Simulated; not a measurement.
# V_O in SnO2 (P4_2/mnm), charge −1, part 2 of 2

One charge state (−1) of a vacancy in SnO2 (P4_2/mnm), run in a cell of 24 host atoms with 1 O taken out.

Plane-wave PAW DFT, PBEsol; relaxation and single points of a defect supercell at fixed charge in a uniform background.

So far: The starting structure; Geometry, PBEsol.

### Step 3. Levels and charges at this geometry

Level of this step: plane-wave PAW DFT, PBEsol; single point of a charged defect supercell on the structure relaxed with PBEsol; PAW set soft_1.

Defect states can disperse in a cell of this size, so the energy is taken again at a 2×2×2 shifted mesh, on the relaxed structure. This run also reports how far each state near the gap is spread, and the spin density at the nuclei.

The sampling is now a 2×2×2 shifted mesh.

The input, qm1_M1.point/input.yaml:

```yaml
crystal:
  checkpoint: "../qm1_M1.relax.run"
  host: checkpoint
total_charge: -1
basis:
  ecutwfc: 420
  xc_grid: 2
hamiltonian:
  xc: pbesol
  pseudopotentials: { kind: paw, paw: { folder: soft_1 }, xc_functional: pbe }
kpoints:
  mp_grid: { grid: [2, 2, 2], shift: [0.5, 0.5, 0.5] }
magnetization:
  spin_polarized: true
  initial_magnetization: 1
  spin_locking: { lock_magnetization: hard }
scf:
  occupations: { method: fermi_dirac, width: 0.01 }
  max_iter: 60
output:
  forces: true
  eigenvalues: true
  charged_corrections:
    epsilon: [4.6, 4.6, 4.91]
    static_epsilon: [13.48, 13.48, 10.42]
    defect_position: [0.193728, 0.5, 0.5]
  eigenstates: { localisation: true }
  populations: true
  efg: {}
  band_densities: [{ bands: [v1, v1] }, { bands: [c1, c1] }]
  write_density: true
  write_potential: true
  volumetric_format: npy
  elf: true
checkpoint:
  read: "../qm1_M1.relax.run"
  write: "../qm1_M1.point.run"
  compress: false
  write_wavefunctions: false
  write_every: 100000
```

On the command line:

```
dft run input.yaml --threads 4 --pin off --max-ram 15073MiB --backend cpu --events-out ev --progress --plain --runs-dir out
```

Numbers of over 12 decimals in the logs are rounded to 6 here.

The program printed:

```text
[...]
crystal.checkpoint: the structure is that of <dir>, a `relax` run, at its step 9: its result, under pbesol at a charge of -1 e; 23 atoms read, 0 with a starting moment; crystal.structure_sha256 for this input is
Sn: output.efg is read without spin–orbit coupling, which moves field gradients at and beside such atoms by some per cent and up to a factor of two; PAW files take it under magnetization.noncollinear and magnetization.spin_orbit
[...]
Crystal: 23 atoms, lattice volume = 292.052 Å³
Basis set: ecut = 420 eV, 5725 PW (Γ), exchange–correlation on 96×96×90 points (8 copies of the dense FFT grid, shifted against one another)
Bands: 125, of which v1, the nominal top of the filled ones, is band 102 counted from 1 (101 counted from 0)
Symmetry: 1 space group operations
[...]
k-points: 4 of 8 (time reversal used)
[...]
Stability of the state it starts from, as read at its close in the collinear treatment: not read negative (Ritz values of 1 − χ₀K, real part plus size of imaginary part, from 1.1 to 1.2, by its mixing steps under no symmetry); [...]
Starting moments: Σ|m| = 1 μB on 23 of 23 sites; this step starts from the density that it was given
[...]
iter 1 solved again at ethr=1.25e-5 eV; its pass at ethr=3.10e-3 eV (dr2=2.53e-2 eV) is discarded
[...]
SCF iter  10: F=-55998.920927 eV  HF=-55998.920927 eV  |F-HF|=1.96e-10  |Δ(HF+E_count)|=   1.79e-9  Δρ=3.64e-7 (↑3.64e-7 ↓3.63e-7)  dr2=1.12e-9  dr2_m=6.81e-11  M=1.000 μB ∫|m|=1.021 μB  ethr=3.92e-12  ⟨swp⟩=8.4  Hψ=5224  notcnv=0
SCF 1 converged in 10 iterations: F = -55998.920927 eV  dr2 = 1.12e-9
[...]
SCF converged after 10 iterations
[...]
Magnetization: 1.0000 μB (102.0000 up, 101.0000 down)
Absolute magnetization: 1.0150 μB (∫|ρ↑−ρ↓|, with the PAW one-centre terms)
[...]
Per-site moments (μB) at R_I (Å): [(0.031832, 0.860079), (0.00671705, 0.838508), (0.010198, 0.844043), [... 20 left out ...]
Free energy (F): -55998.920927 eV
[...]
Internal energy: -55998.920927 eV  (E = F + TS)
E sigma→0 (E₀):  -55998.920927 eV
Fermi energy:    11.617114 (↑ 11.798874, ↓ 10.705040) eV
[...]
--- Forces (eV/Å), atoms counted from 1 ---
  atom   1  Sn    -0.14083682    -0.02690736     0.04855958
  atom   2  Sn     0.02098294    -0.01463818     0.00638146
  [... 2 atoms left out ...]
  atom   5  O      0.05030275     0.02890232    -0.01373763
  atom   6  O     -0.03765038     0.00765943     0.03811294
  atom   7  O     -0.11055237     0.07877697     0.04839917
  atom   8  O      0.00338233     0.02720697    -0.04726553
  [... 4 atoms left out ...]
  atom  13  Sn     0.05933090     0.02072805    -0.09300770
  [... 2 atoms left out ...]
  atom  16  Sn     0.06565596     0.02975767    -0.01462150
  atom  17  O     -0.03289095     0.03304947     0.03311037
  [... 1 atom left out ...]
  atom  19  O      0.04475752    -0.04917608     0.02838412
  [... 2 atoms left out ...]
  atom  22  O      0.00551327    -0.09117798    -0.32076596
  [... 1 atom left out ...]
  max |Σ_I F_I| component: 1.56e-5 eV/Å
--- PAW observables at the nuclei: V_zz in 10²¹ V/m², potentials from the cell's mean, atoms counted from 1 ---
  atom   1  Sn V_zz =    +5.595695   η = 0.1013   by run symmetry: allowed
            electrostatic potential = -8174.259191 V   contact ρ = 1309652.261186 e/Å³   contact ρ_s (e/Å³): all electrons +17.874331, valence +17.668318
  [... 6 lines on atoms farther from the defect left out ...]
  atom   5  O  V_zz =   -10.211030   η = 0.1016   by run symmetry: allowed
[...]
atom   6  O  V_zz =   -10.043431   η = 0.3552   by run symmetry: allowed
[...]
atom   7  O  V_zz =   -10.187355   η = 0.1148   by run symmetry: allowed
[...]
atom   8  O  V_zz =   -10.129756   η = 0.3350   by run symmetry: allowed
[...]
atom  13  Sn V_zz =    +8.441180   η = 0.7649   by run symmetry: allowed
[...]
atom  16  Sn V_zz =    +8.314583   η = 0.6444   by run symmetry: allowed
[...]
atom  17  O  V_zz =   -10.429614   η = 0.1233   by run symmetry: allowed
[...]
atom  19  O  V_zz =   -10.463441   η = 0.1318   by run symmetry: allowed
[...]
atom  22  O  V_zz =   -10.787331   η = 0.2462   by run symmetry: allowed
[...]
F Makov-Payne    = n/a  (the rows are of the electrons' constant alone; dft place-levels tells what screens the charge)
[...]
--- Band table (eV; the first three rows and the last of 8) ---
[...]
[... further k-points left out ...]
--- Löwdin populations: 23 sites ---
  site symbol       q [e]    m [muB]
     0     Sn     12.7454     0.1051
     1     Sn     12.3335     0.0219
  [... 2 atoms left out ...]
     4      O      6.8082     0.0199
     5      O      6.8098     0.0463
     6      O      6.8087     0.0203
     7      O      6.8096     0.0462
  [... 4 atoms left out ...]
    12     Sn     12.5563     0.0642
  [... 2 atoms left out ...]
    15     Sn     12.8414     0.2905
    16      O      6.8085     0.0151
  [... 1 atom left out ...]
    18      O      6.8087     0.0151
  [... 2 atoms left out ...]
    21      O      6.7957     0.0618
  [... 1 atom left out ...]
  spilling = 0.005030 (of n_electrons = 203.000000)
--- Band densities, each state counted as filled ---
  window                                       electrons  max residual (eV)  cut levels
  bands: [v1, v1]                    1.000000 + 1.000000             4.8e-4           0
  bands: [c1, c1]                    1.000000 + 1.000000             4.1e-4           0
```

Elapsed: 26 s, on 4 threads of Arm Neoverse V1, shared host; peak memory 1 GiB; 1.7 min of CPU time.

The column dr2 measures how far the density is from self-consistency, as an energy; F and HF (Harris–Foulkes) agree once it is small.

Under PBEsol at a 2×2×2 shifted mesh the largest force component on this structure is 0.32 eV/Å, so it isn't at rest in these settings.

From eigenstates.tsv, first k-point; energies on the run's zero. The participation number counts the atoms that a state is spread over, of 23; bands count from 0.

| spin | band | energy (eV) | occupation | participation | largest share on | share |
| --- | --- | --- | --- | --- | --- | --- |
| down | 95 | 8.122 | 1.00 | 8.8 | O10 | 0.24 |
| down | 96 | 8.188 | 1.00 | 12.2 | O9 | 0.14 |
| down | 97 | 8.232 | 1.00 | 6.4 | O11 | 0.31 |
| down | 98 | 8.322 | 1.00 | 6.3 | O22 | 0.32 |
| down | 99 | 8.619 | 1.00 | 9.3 | O22 | 0.24 |
| down | 100 | 9.726 | 1.00 | 12.1 | Sn1 | 0.16 |
| down | 101 | 11.663 | 0.00 | 11.6 | Sn16 | 0.20 |
| down | 102 | 12.318 | 0.00 | 10.6 | Sn13 | 0.24 |
| down | 103 | 12.759 | 0.00 | 18.5 | Sn1 | 0.11 |
| down | 104 | 13.795 | 0.00 | 16.0 | Sn4 | 0.14 |
| down | 105 | 14.081 | 0.00 | 15.7 | Sn15 | 0.11 |
| up | 96 | 8.150 | 1.00 | 11.8 | O9 | 0.14 |
| up | 97 | 8.194 | 1.00 | 6.2 | O11 | 0.33 |
| up | 98 | 8.274 | 1.00 | 6.2 | O22 | 0.33 |
| up | 99 | 8.572 | 1.00 | 10.2 | O22 | 0.21 |
| up | 100 | 9.547 | 1.00 | 12.2 | Sn1 | 0.15 |
| up | 101 | 11.462 | 1.00 | 10.9 | Sn16 | 0.22 |
| up | 102 | 12.209 | 0.00 | 10.5 | Sn13 | 0.24 |
| up | 103 | 12.676 | 0.00 | 19.0 | Sn1 | 0.10 |
| up | 104 | 13.742 | 0.00 | 16.0 | Sn4 | 0.14 |
| up | 105 | 14.043 | 0.00 | 15.7 | Sn15 | 0.11 |
| up | 106 | 14.218 | 0.00 | 18.0 | Sn14 | 0.11 |

Under PBEsol at the first k-point of a 2×2×2 shifted mesh, the highest filled state is spin up, spread over 11 of 23 atoms, and the lowest empty one, 0.20 eV above it, is spin down, spread over 12 of 23 atoms.

Löwdin populations of the atoms near the centre, and their excess over far atoms of the same element, which can also hold differences between inequivalent host sites (the log counts sites from 0):

| atom | distance from the centre (Å) | electrons | excess |
| --- | --- | --- | --- |
| Sn16 | 1.86 | 12.841 | 0.503 |
| Sn1 | 1.94 | 12.745 | 0.407 |
| Sn13 | 2.15 | 12.556 | 0.218 |
| O22 | 2.73 | 6.796 | -0.017 |
| O17 | 2.89 | 6.809 | -0.004 |
| O19 | 2.89 | 6.809 | -0.004 |
| O5 | 2.93 | 6.808 | -0.005 |
| O7 | 2.94 | 6.809 | -0.004 |

The largest moments in the atoms' spheres: Sn16 0.09, O22 0.06, O18 0.05, O20 0.05, O6 0.05, O8 0.05 μB.

Contact couplings A = (2/3) μ0 ge μB gN μN ρs / (2S h), for each element's most abundant magnetic isotope:

| atom | isotope | distance from the centre (Å) | contact spin density (e/Å³) | A (MHz) |
| --- | --- | --- | --- | --- |
| Sn16 | 119Sn | 1.86 | 42.1 | -10469.0 |
| Sn1 | 119Sn | 1.94 | 17.9 | -4439.6 |
| Sn13 | 119Sn | 2.15 | 11.5 | -2848.3 |
| Sn3 | 119Sn | 4.82 | 6.16 | -1529.9 |
| Sn2 | 119Sn | 4.28 | 3.97 | -984.8 |
| Sn14 | 119Sn | 4.27 | 3.90 | -967.7 |
| Sn15 | 119Sn | 3.61 | 3.66 | -909.5 |
| Sn4 | 119Sn | 3.82 | 3.29 | -816.8 |
| O22 | 17O | 2.73 | 1.10 | -99.0 |
| O20 | 17O | 2.98 | 0.736 | -66.1 |

Spin density in the ac plane at fractional y = 0.500, through the centre, with atoms of Sn and O within 0.45 Å of it.

Values in e/Å³, 10 rows by 16 columns, each cell a mean:
```
 0.00  0.00  0.03  0.03  0.01  0.00  0.00  0.00  0.00  0.00  0.00  0.00  0.01  0.01  0.00  0.00
 0.00  0.00  0.00  0.00  0.00  0.00  0.00  0.00  0.00  0.00  0.00  0.00  0.00  0.00  0.00  0.00
 0.00  0.01  0.01  0.00  0.00  0.00  0.00  0.00  0.00  0.00  0.00  0.00  0.00  0.00  0.00  0.00
 0.01  0.02  0.01  0.01  0.02  0.04  0.04  0.02  0.01  0.01  0.00  0.00  0.01  0.00  0.00  0.01
 0.02  0.01  0.01  0.01  0.04  0.07  0.03 -0.01  0.00  0.01  0.01  0.03  0.08  0.11  0.02  0.00
 0.02  0.02  0.01  0.01  0.03  0.06  0.04  0.01  0.00  0.01  0.01  0.01  0.04  0.06  0.01  0.01
 0.00  0.01  0.02  0.01  0.01  0.02  0.02  0.02  0.01  0.00  0.00  0.00  0.00  0.00  0.01  0.01
-0.01  0.01  0.01  0.01  0.00  0.00  0.00  0.00  0.00  0.00  0.00  0.00  0.00  0.00  0.01  0.00
 0.00  0.00  0.00  0.00  0.00  0.00  0.00  0.00  0.00  0.00  0.00  0.00  0.00  0.00  0.00  0.00
 0.00  0.01  0.04  0.03  0.01  0.00  0.00  0.00  0.00  0.00  0.00  0.00  0.01  0.02  0.00  0.00
```
Columns run along a (6.7 Å), rows up along c (6.4 Å). Atoms in or near the plane, at fractional coordinates: Sn at (0.01, 0.27), Sn at (0.50, 0.00), O at (0.81, 0.01), O at (0.19, 0.99), Sn at (0.98, 0.75), Sn at (0.47, 0.50), O at (0.79, 0.51).

Valence density in the ac plane at fractional y = 0.500, through the centre, with atoms of Sn and O within 0.45 Å of it. It is the smooth field of the valence electrons, not physical close to the nuclei.

Values in units of 1e0 e/Å³, 10 rows by 16 columns, each cell a mean:
```
0.4 0.8 3.0 4.4 2.0 0.6 1.2 5.0 6.7 2.8 0.5 0.8 2.3 3.0 1.3 0.5
4.5 1.5 0.6 0.4 0.2 0.1 0.2 0.4 0.6 0.3 0.1 0.1 0.2 0.5 1.6 4.6
9.1 2.8 0.4 0.1 0.1 0.1 0.1 0.2 0.2 0.1 0.1 0.1 0.1 0.4 3.1 9.3
1.9 0.7 0.2 0.1 0.1 0.2 0.6 1.3 1.0 0.3 0.2 0.4 0.9 0.9 0.9 2.0
0.2 0.2 0.1 0.1 0.2 0.7 4.0 9.1 6.9 1.7 0.6 2.0 5.6 4.6 1.2 0.3
0.5 0.4 0.2 0.2 0.2 0.5 2.9 6.7 5.1 1.2 0.4 1.2 3.2 2.8 0.9 0.5
6.4 3.4 0.7 0.2 0.1 0.2 0.3 0.6 0.4 0.2 0.1 0.1 0.3 0.4 0.9 3.9
9.8 5.2 0.9 0.2 0.1 0.1 0.1 0.2 0.2 0.1 0.1 0.1 0.1 0.2 1.2 6.1
1.6 1.0 0.7 0.6 0.3 0.2 0.3 1.0 1.3 0.6 0.2 0.3 0.8 1.1 0.7 1.1
0.3 0.9 3.5 5.2 2.3 0.7 1.7 7.0 9.2 4.0 0.7 1.3 4.7 6.0 2.2 0.4
```
Columns run along a (6.7 Å), rows up along c (6.4 Å). Atoms in or near the plane, at fractional coordinates: Sn at (0.01, 0.27), Sn at (0.50, 0.00), O at (0.81, 0.01), O at (0.19, 0.99), Sn at (0.98, 0.75), Sn at (0.47, 0.50), O at (0.79, 0.51).

ELF in the ac plane at fractional y = 0.500, through the centre, with atoms of Sn and O within 0.45 Å of it. It is the smooth field of the valence electrons, not physical close to the nuclei.

Ten even steps from '_' (0.00) to '@' (0.78), each cell a mean:
```
..**@@####@@++::______..::##@@%%@@%%--
::--%%@@@@%%==::::....::::==%%@@%%==::
..::==****==......::::......--==--::..
__..::--::..____........____..::::..__
__..::::..______......______..::::____
__::----::::::::::......__..--==--..__
----======++==--::::::..::++%%@@**--::
--==******##++::____..::==@@@@%%@@**::
--**####%%##==..______::++@@##++%%##--
--++##%%%%##==::______::==@@%%%%@@**::
--==++**##**++--....::::::**@@@@%%==::
__..--++++==----::::::....::++++--::..
____::----............________..::::__
____::--::______......________..::::__
....::----..__..........__..--==--::..
::::==####++::..::::::::..==%%@@%%++::
..==@@@@@@%%==::..____..::##@@%%@@%%--
..**@@****@@++::______..--%%@@==##@@==
```
Columns run along a (6.7 Å), rows up along c (6.4 Å). Atoms in or near the plane, at fractional coordinates: Sn at (0.01, 0.27), Sn at (0.50, 0.00), O at (0.81, 0.01), O at (0.19, 0.99), Sn at (0.98, 0.75), Sn at (0.47, 0.50), O at (0.79, 0.51).

### Step 4. A series in k-mesh

The input, qm1_M1.s0/input.yaml:

```yaml
crystal:
  checkpoint: "../qm1_M1.relax.run"
  host: checkpoint
total_charge: -1
basis:
  ecutwfc: 420
  xc_grid: 2
hamiltonian:
  xc: pbesol
  pseudopotentials: { kind: paw, paw: { folder: soft_1 }, xc_functional: pbe }
kpoints:
  mp_grid: { grid: [1, 1, 1] }
magnetization:
  spin_polarized: true
  initial_magnetization: 1
  spin_locking: { lock_magnetization: hard }
scf:
  occupations: { method: fermi_dirac, width: 0.01 }
  max_iter: 60
output:
  forces: true
  eigenvalues: true
  charged_corrections:
    epsilon: [4.6, 4.6, 4.91]
    static_epsilon: [13.48, 13.48, 10.42]
    defect_position: [0.193728, 0.5, 0.5]
checkpoint:
  read: "../qm1_M1.relax.run"
  write: "../qm1_M1.s0.run"
  compress: false
  write_wavefunctions: false
  write_every: 100000
```

Single points on the same structure, on Arm Neoverse V1, shared host:

| setting | threads | energy less the last (eV) | largest force (eV/Å) | SCF cycles | time | peak memory (GiB) |
| --- | --- | --- | --- | --- | --- | --- |
| 1x1x1 Gamma | 4 | 1.0334 | 1.402 | 12 | 3.6 s | 0.50 |
| 1x1x1 quarter point | 4 | -0.0396 | 0.011 | 2 | 2.4 s | 0.61 |
| 1x1x1 zone corner | 4 | -0.5181 | 1.229 | 14 | 3.6 s | 0.59 |
| 2x2x2 Gamma | 4 | -0.0371 | 0.418 | 10 | 15 s | 1.2 |
| 3x3x3 Gamma | 4 | 0.0000 | 0.389 | 10 | 57 s | 1.4 |

From the caveats of place-levels on the PBEsol run of this state at a 2×2×2 shifted mesh, each cut to its opening words:

- charge −1 (1 μB): it parts from the run at its places by a charge that spreads by about 2.1 Å along one vector (1.2 Å or more is wide), by its potential at epsilon [4.6, 4.6, [...]
- charge −1 (1 μB): a band-filling correction moves a carrier to the host's band edge, which changes its energy by -1.840 eV
- charge −1 (1 μB): its displacements don't fall off away from the defect: farther atoms stand 0.012 Å off the host's places

### Step 5. Summary of results

| Item | Value |
| --- | --- |
| charge | −1 |
| total moment | 1.00 μB, locked in the input |
| energy gained in the first finished relaxation of this state as set up | 0.50 eV, from the randomly displaced start |
| largest displacement from the ideal sites | 0.20 Å |
| atoms nearest to the centre | Sn 1.86, Sn 1.94, Sn 2.15, O 2.73, O 2.89, O 2.89, O 2.93, O 2.94 Å |
| highest filled state at the first k-point | spin up, spread over 11 of 23 atoms |
| lowest empty state at the first k-point | 0.20 eV above it, spin down, spread over 12 of 23 atoms |

In words: At charge −1 the cell relaxes by 0.50 eV from its start (a figure that depends in part on that start) in its first finished relaxation; after the last one (PBEsol) atoms stand up to 0.20 Å from the ideal sites; at the first k-point the highest filled state is spread over 11 of 23 atoms and the lowest empty one lies 0.20 eV above it. place-levels (PBEsol) holds charge −1 at 1 μB, and puts (0/−1) at 1.08 eV (with band filling) above the valence top, with a gap of 0.93 eV. The energy fell by 0.496 eV from the randomly displaced start; against the sites as typed, Sn16 ends farthest off, by 0.20 Å, once the mean shift is taken out. Against a neutral run at the same places, place-levels reads the difference in charge as wide (2.07 Å where it is widest against the cell, wide from 1.17 Å); the carrier so read can be that of either run. Under PBEsol at a 2×2×2 shifted mesh, the place-levels run that reads this state adds a band-filling term of -1.84 eV, which it does where it finds carriers beyond a band edge of the host. Under PBEsol the spin or a carrier reads as spread out; as far as it is, those hyperfine couplings shrink as the cell grows and aren't those of a centre alone. What this leaves open: the images are only 6.4 Å apart; PBEsol makes the gap too small and tends to spread out bound carriers; spin–orbit coupling, which can matter with heavy atoms, is left out; force components of up to 0.32 eV/Å remain in a run at the final settings.

[Logs are printed without paths, hosts, clocks, repeated set-up lines and the standing remarks that a program may print on its own settings, such as how far it seeks lower states.]

[Hosts, paths, dates, database ids (printed as entryN), source tags and the programs' standing remarks are cut or masked in the printed files.]

[A defect's name tells the site on which it was built; relaxed atoms can leave that site.]

[For some hosts the program warned that the k-mesh of the response run may be too coarse for force constants and the static dielectric constant; such warnings are not shown here.]
